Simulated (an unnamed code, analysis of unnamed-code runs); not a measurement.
# Ca_Al in AlN (P6_3mc), charge +1, part 2 of 2

One charge state (+1) of a substitutional impurity in AlN (P6_3mc), run in a cell of 72 host atoms with 1 Al taken out and 1 Ca put in.

unnamed code; plane-wave PAW DFT, PBE; relaxation and single points of a defect supercell at fixed charge in a uniform background.

So far: The structure; Relaxing the atoms, PBE.

**3. Single point**

Level of this step: plane-wave PAW DFT, PBE; single point of a charged defect supercell on the structure relaxed with PBE; PAW set soft_1 (unnamed code).

The relaxed structure is kept and the sampling changed to a 2×2×2 shifted mesh. This run also reports how far each state near the gap is spread.

The sampling is now a 2×2×2 shifted mesh.

File qp1.point/input.yaml:

```yaml
crystal:
  checkpoint: "../qp1.relax_smeared.run"
  host: checkpoint
total_charge: 1
basis:
  ecutwfc: 420
  xc_grid: 2
hamiltonian:
  xc: pbe
  pseudopotentials: { kind: paw, paw: { folder: soft_1 } }
kpoints:
  mp_grid: { grid: [2, 2, 2], shift: [0.5, 0.5, 0.5] }
scf:
  occupations: { method: fermi_dirac, width: 0.01 }
  max_iter: 60
output:
  forces: true
  eigenvalues: true
  charged_corrections:
    epsilon: [4.49, 4.49, 4.72]
    static_epsilon: [8.15, 8.15, 9.65]
    defect_position: [0.444444, 0.555556, 0.499618]
  eigenstates: { localisation: true }
  populations: true
  band_densities: [{ bands: [v1, v1] }, { bands: [c1, c1] }]
  write_density: true
  write_potential: true
  volumetric_format: npy
checkpoint:
  read: "../qp1.relax_smeared.run"
  write: "../qp1.point.run"
  compress: false
  write_wavefunctions: false
  write_every: 100000
```

On the command line:

```
> dft run input.yaml --threads 4 --pin off --max-ram 7536MiB --backend cpu --events-out ev --progress --plain --runs-dir out
```

Numbers of over 12 decimals in the logs are rounded to 6 here.

What it wrote:

```text
[...]
crystal.checkpoint: the structure is that of <dir>, a `relax` run, at its step 7: its result, under pbe at a charge of 1 e; 72 atoms read, 0 with a starting moment; crystal.structure_sha256 for this input is
[...]
Crystal: 72 atoms, lattice volume = 766.132 Å³
Basis set: ecut = 420 eV, 14913 PW (Γ), exchange–correlation on 128×128×144 points (8 copies of the dense FFT grid, shifted against one another)
Bands: 219, of which v1, the nominal top of the filled ones, is band 147 counted from 1 (146 counted from 0)
Symmetry: 1 space group operations
[...]
k-points: 4 of 8 (time reversal used)
[...]
Stability of the state it starts from, as read at its close in the unpolarized treatment: not read negative (Ritz values of 1 − χ₀K, real part plus size of imaginary part, from 1.2 to 1.2, by its mixing steps under no symmetry)
[...]
iter 1 solved again at ethr=2.55e-4 eV; its pass at ethr=3.10e-3 eV (dr2=7.50e-1 eV) is discarded
[...]
SCF iter  13: F=-34555.454691 eV  HF=-34555.454691 eV  |F-HF|=5.50e-8  |Δ(HF+E_count)|=   2.89e-8  Δρ=1.52e-6  dr2=6.23e-8  ethr=3.40e-11  ⟨swp⟩=12.0  Hψ=4834  notcnv=0
SCF 1 converged in 13 iterations: F = -34555.454691 eV  dr2 = 6.23e-8
[...]
SCF converged after 13 iterations
Free energy (F): -34555.454691 eV
[...]
Internal energy: -34555.433945 eV  (E = F + TS)
E sigma→0 (E₀):  -34555.444318 eV
Entropy (-TS):   -0.020746 eV (-0.288 meV/atom)
Fermi energy:    7.012075 eV
[...]
--- Forces (eV/Å), atoms counted from 1 ---
  atom   1  Al     0.00491902    -0.01478688     0.07601622
  atom   2  Al     0.08393032    -0.14987598     0.20476188
  [... 8 atoms left out ...]
  atom  11  N     -0.00289270    -0.00041124    -0.01790218
  [... 1 atom left out ...]
  atom  13  Al    -0.16664786    -0.09417746     0.13250933
  [... 12 atoms left out ...]
  atom  26  Al    -0.08165334    -0.14606350     0.21123370
  [... 7 atoms left out ...]
  atom  34  Ca    -0.02300939     0.00887857     0.10672920
  atom  35  N      0.02261935    -0.00483175    -0.03624707
  atom  36  N      0.00511149    -0.00126434    -0.02546085
  atom  37  Al     0.17096318    -0.09929975     0.13495406
  [... 2 atoms left out ...]
  atom  40  N     -0.00420167     0.00331559    -0.24748035
  [... 2 atoms left out ...]
  atom  43  N      0.00913843     0.00000552    -0.01472582
  [... 1 atom left out ...]
  atom  45  Al    -0.00189968     0.18922066     0.12921203
  [... 27 atoms left out ...]
  max |Σ_I F_I| component: 3.35e-5 eV/Å
[...]
F Makov-Payne    = n/a  (the rows are of the electrons' constant alone; dft place-levels tells what screens the charge)
[...]
--- Band table (eV) ---
[...]
[... further k-points left out ...]
--- Löwdin populations: 72 sites ---
  site symbol       q [e]
     0     Al      1.9130
     1     Al      1.9454
  [... 8 atoms left out ...]
    10      N      6.0038
  [... 1 atom left out ...]
    12     Al      1.9463
  [... 12 atoms left out ...]
    25     Al      1.9456
  [... 7 atoms left out ...]
    33     Ca      8.1740
    34      N      6.0060
    35      N      5.9830
    36     Al      1.9462
  [... 2 atoms left out ...]
    39      N      6.0370
  [... 2 atoms left out ...]
    42      N      6.0021
  [... 1 atom left out ...]
    44     Al      1.9464
  [... 27 atoms left out ...]
  spilling = 0.008167 (of n_electrons = 294.000000)
--- Band densities, each state counted as filled ---
  window                                       electrons  max residual (eV)  cut levels
  bands: [v1, v1]                               2.000000             1.6e-9           0
  bands: [c1, c1]                               2.000000             9.0e-9           0
```

The job ended after 66 s (4 threads of Arm Neoverse V1, shared host; peak memory 3.1 GiB; 4.3 min of CPU time).

Under PBE at a 2×2×2 shifted mesh the largest force component on this structure is 0.25 eV/Å, so it isn't at rest in these settings.

States next to the filling edge at the first k-point, on the run's own zero (eigenstates.tsv). The participation number counts the atoms that a state is spread over, of 72; bands count from 0.

| spin | band | energy (eV) | occupation | participation | largest share on | share |
| --- | --- | --- | --- | --- | --- | --- |
| both | 141 | 6.607 | 2.00 | 32.6 | N40 | 0.09 |
| both | 142 | 6.659 | 2.00 | 41.0 | N23 | 0.04 |
| both | 143 | 6.723 | 2.00 | 38.7 | N11 | 0.07 |
| both | 144 | 6.776 | 2.00 | 25.3 | N43 | 0.13 |
| both | 145 | 6.836 | 2.00 | 32.9 | N11 | 0.10 |
| both | 146 | 7.012 | 1.02 | 10.5 | N40 | 0.26 |
| both | 147 | 7.032 | 0.23 | 8.4 | N35 | 0.27 |
| both | 148 | 12.048 | 0.00 | 21.5 | Ca34 | 0.17 |
| both | 149 | 12.248 | 0.00 | 40.7 | Ca34 | 0.10 |
| both | 150 | 12.355 | 0.00 | 57.9 | Ca34 | 0.06 |
| both | 151 | 12.447 | 0.00 | 48.8 | Ca34 | 0.08 |

Valence electrons by atom (Löwdin), nearest atoms first, with the excess over far atoms of the same element, which can also hold differences between inequivalent host sites (the log counts sites from 0):

| atom | distance from the centre (Å) | electrons | excess |
| --- | --- | --- | --- |
| Ca34 | 0.08 | 8.174 | - |
| N40 | 2.21 | 6.037 | 0.036 |
| N35 | 2.21 | 6.006 | 0.005 |
| N11 | 2.22 | 6.004 | 0.003 |
| N43 | 2.23 | 6.002 | 0.001 |
| N36 | 3.03 | 5.983 | -0.018 |
| Al37 | 3.15 | 1.946 | 0.035 |
| Al13 | 3.15 | 1.946 | 0.035 |

Valence density in the ac plane at fractional y = 0.556, through the centre, with atoms of Al and N and Ca within 0.45 Å of it. It is the smooth field of the valence electrons, not physical close to the nuclei.

Ten steps, logarithmic in the rise over the least value, from '0' (0.1 e/Å³) to '9' (5.8 e/Å³), each cell a mean:
```
42002344432002444431013444
32112344432112344432123444
22111233321112233221112333
11111112222222222111111222
22333211234554321223332211
35665422357876422345654322
46887532358887422468886422
47887532247876422368886322
35776421124553211256764211
23454210013443100134543101
22222210136876200122222211
31001222258998422220002333
32002333358998423331013444
32112333236875323332123444
21112232212332123221112333
11111121111111112111111122
22332211123332211122322111
35665321245665321245654322
47887532357887422367886422
47887532357887422368886422
36776421246765311257775311
24554210123443210134543201
22222211122222211222222211
31001333321002333320002333
```
Columns run along a (9.4 Å), rows up along c (10.0 Å). Atoms in or near the plane, at fractional coordinates: Al at (0.11, 0.50), N at (0.11, 0.19), Al at (0.11, 0.00), N at (0.11, 0.69), Ca at (0.44, 0.49), N at (0.44, 0.20), Al at (0.44, 0.00), N at (0.44, 0.72), Al at (0.78, 0.50), N at (0.78, 0.19), Al at (0.78, 0.00), N at (0.78, 0.69).

Electrostatic potential energy in the ac plane at fractional y = 0.556, through the centre, with atoms of Al and N and Ca within 0.45 Å of it. With pseudopotentials it is smooth inside the atoms' cores, unlike the true potential.

Ten even steps from '_' (-39 eV) to '@' (11 eV), each cell a mean:
```
%%##%%@@####@@@@@@####@@%%**%%@@@@%%##%%@@%%**%%@@@@
@@##****##%%@@@@@@%%##****##@@@@@@@@%%******%%@@@@@@
@@@@%%%%@@@@@@@@@@@@@@%%%%@@@@@@@@@@@@@@%%@@@@@@@@@@
@@@@@@@@@@@@@@@@@@@@@@@@@@@@@@@@@@@@@@@@@@@@@@@@@@@@
@@@@@@@@@@@@%%%%%%@@@@%%@@@@@@%%%%%%@@@@@@@@@@@@%%%%
%%@@####%%@@####%%%%++::--##%%####%%@@%%**%%@@%%####
%%**..__==%%%%%%%%%%--____++%%%%%%%%##::__::##%%##%%
@@++____--%%@@@@@@@@**::--##@@@@@@@@##..__..##@@@@@@
@@%%++==##@@@@@@@@@@@@%%@@@@@@@@@@@@@@**==**@@@@@@@@
@@%%####%%@@@@@@@@@@%%%%%%%%@@@@@@@@@@%%##%%%%@@@@@@
%%**####**%%@@@@@@%%==::--**%%@@@@@@##**######%%@@@@
####@@@@####@@@@%%**..____::##@@@@%%**%%@@@@**%%@@@@
####%%@@####@@@@@@**..____::##@@@@%%####@@%%**%%@@@@
@@##****##%%@@@@@@%%++::--**%%@@@@@@%%##****%%@@@@@@
@@@@%%%%@@@@@@@@@@@@%%%%%%%%@@@@@@@@@@@@%%@@@@@@@@@@
@@@@@@@@@@@@@@@@@@@@@@@@@@@@@@@@@@@@@@@@@@@@@@@@@@@@
@@@@@@@@@@@@%%%%@@@@@@@@@@@@@@%%%%@@@@@@@@@@@@@@%%%%
%%@@####@@@@%%##%%@@%%****%%@@####%%@@%%##%%@@%%####
%%**....++%%%%##%%%%--__..++%%%%##%%%%--__::##%%##%%
@@++____--@@@@@@@@%%--__..++@@@@@@@@##::__..##@@@@@@
@@%%====##@@@@@@@@@@%%++**%%@@@@@@@@@@**--++@@@@@@@@
@@%%####%%@@@@@@@@@@%%####%%@@@@@@@@@@%%##%%@@@@@@@@
%%**####**%%@@@@@@%%**####**%%@@@@@@##**##**##@@@@@@
####@@@@####@@@@@@##%%@@@@####@@@@%%**%%@@@@**%%@@@@
```
Columns run along a (9.4 Å; values clipped at the 3rd and 97th percentile), rows up along c (10.0 Å). Atoms in or near the plane, at fractional coordinates: Al at (0.11, 0.50), N at (0.11, 0.19), Al at (0.11, 0.00), N at (0.11, 0.69), Ca at (0.44, 0.49), N at (0.44, 0.20), Al at (0.44, 0.00), N at (0.44, 0.72), Al at (0.78, 0.50), N at (0.78, 0.19), Al at (0.78, 0.00), N at (0.78, 0.69).

From the caveats of place-levels on the PBE run of this state at a 2×2×2 shifted mesh, each cut to its opening words:

- charge +1: it parts from the run at its places by a charge that spreads by about 2.5 Å along one vector (1.7 Å or more is wide), by its potential at epsilon [4.49, 4.49, [...]
- charge +1: its alignment with the host at atomic sites is doubtful: the mean over the far sites moves by -0.0848 eV from their farther parts to their nearer, more than [...]
- charge +1: the host's ions (past the first shell or, of a walk that freed a part, those that it held) aren't shown at rest: they stand up to 0.089 Å off their sites, 1.98 [...]
- charge +1: its sublattices stand up to 0.0071 Å off the host's, which by the two runs' forces adds about +0.01 eV to its energy against the host's, and moves the band [...]
- charge +1: its displacements don't fall off away from the defect: farther atoms stand 0.018 Å off the host's places

**4. Summary of results**

```json
{
  "charge": "+1",
  "total moment": "none, the run has no spin polarisation",
  "energy over the lowest state of this charge, uncorrected": "0.24 eV",
  "energy gained in the first finished relaxation of this state as set up": "4.93 eV, from the randomly displaced start",
  "largest displacement from the ideal sites": "0.32 Å",
  "neighbours of Ca34": "N 2.19, N 2.19, N 2.19, N 2.30, N 2.94, Al 3.11, Al 3.11, Al 3.11 Å",
  "move of Ca34 off its site": "0.09 Å",
  "states at the filling edge": "filled in part"
}
```

In words: At charge +1 the cell relaxes by 4.93 eV from its start (a figure that depends in part on that start) in its first finished relaxation; after the last one (PBE) atoms stand up to 0.32 Å from the ideal sites. place-levels (PBE) holds charge +1 at 2 μB (lowest) and 0 μB (0.22 eV over the lowest), and puts (+1/0) at 0.00 eV (with band filling) above the valence top, with a gap of 4.02 eV. Another run of this charge, with another spin or start, lies 0.24 eV lower under PBE at a 2×2×2 shifted mesh, so this is not the ground state. The energy fell by 4.933 eV from the randomly displaced start; against the sites as typed, N43 ends farthest off, by 0.32 Å, once the mean shift is taken out. Under PBE at a 2×2×2 shifted mesh, some levels at the filling edge are filled in part, under a smearing of 0.01 eV. Keep in mind: PBE makes the gap too small and tends to spread out bound carriers; force components of up to 0.25 eV/Å remain in a run at the final settings.

[Logs are printed without paths, hosts, clocks, repeated set-up lines and the standing remarks that a program may print on its own settings, such as how far it seeks lower states.]

[Hosts, paths, dates, database ids (printed as entryN), source tags and the programs' standing remarks are cut or masked in the printed files.]

[A defect's name tells the site on which it was built; relaxed atoms can leave that site.]

[For some hosts the program warned that the k-mesh of the response run may be too coarse for force constants and the static dielectric constant; such warnings are not shown here.]
